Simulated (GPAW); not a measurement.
KS3Br (R3m):

```
CELL_PARAMETERS angstrom
3.56845 2.06024 3.13351
-3.56845 2.06024 3.13351
0.00000 -4.12049 3.13351
ATOMIC_POSITIONS crystal
Br 0.58119 0.58119 0.58119
K 0.90673 0.90673 0.90673
S 0.31150 0.31150 0.01404
S 0.31150 0.01404 0.31150
S 0.01404 0.31150 0.31150
```

How large are the leading components of χ(2) far below the gap, by density functional theory with LDA, without spin-orbit coupling?

By program:

```tsv
component	GPAW, LDA, without local fields, mesh 6×6×6 (pm/V)
xxy	236.8
xxz	42.8
zxx	30.2
zzz	25.7
```

Sizes are given without sign. The space group R3m has no centre of inversion. Far below the gap xxz and zxx should agree (Kleinman symmetry); where they don't, the sum isn't converged. A semilocal gap that is too small makes χ(2) too large.

Note: cells built here by substitution need not match a known phase.

Wall times in the study that this comes from, which may hold more runs than are used here (GPAW, LDA, KS3Br, 5 atoms, cutoff 400 eV), all on 1 thread of Arm Neoverse V1, shared host:

| run | k-mesh | wall time |
| --- | --- | --- |
| SCF | 5×5×5 | 16 s |
| states at fixed density | 6×6×6 | 95 s |
| states and momentum matrix elements | 6×6×6 | 5.3 min |
| second-harmonic response | 6×6×6 | 2.1 min |

Each time is that of one step. Some steps read the files of earlier runs, which need not all be listed here.

[Logs are printed without paths, hosts, clocks, repeated set-up lines and the standing remarks that a program may print on its own settings, such as how far it seeks lower states.]
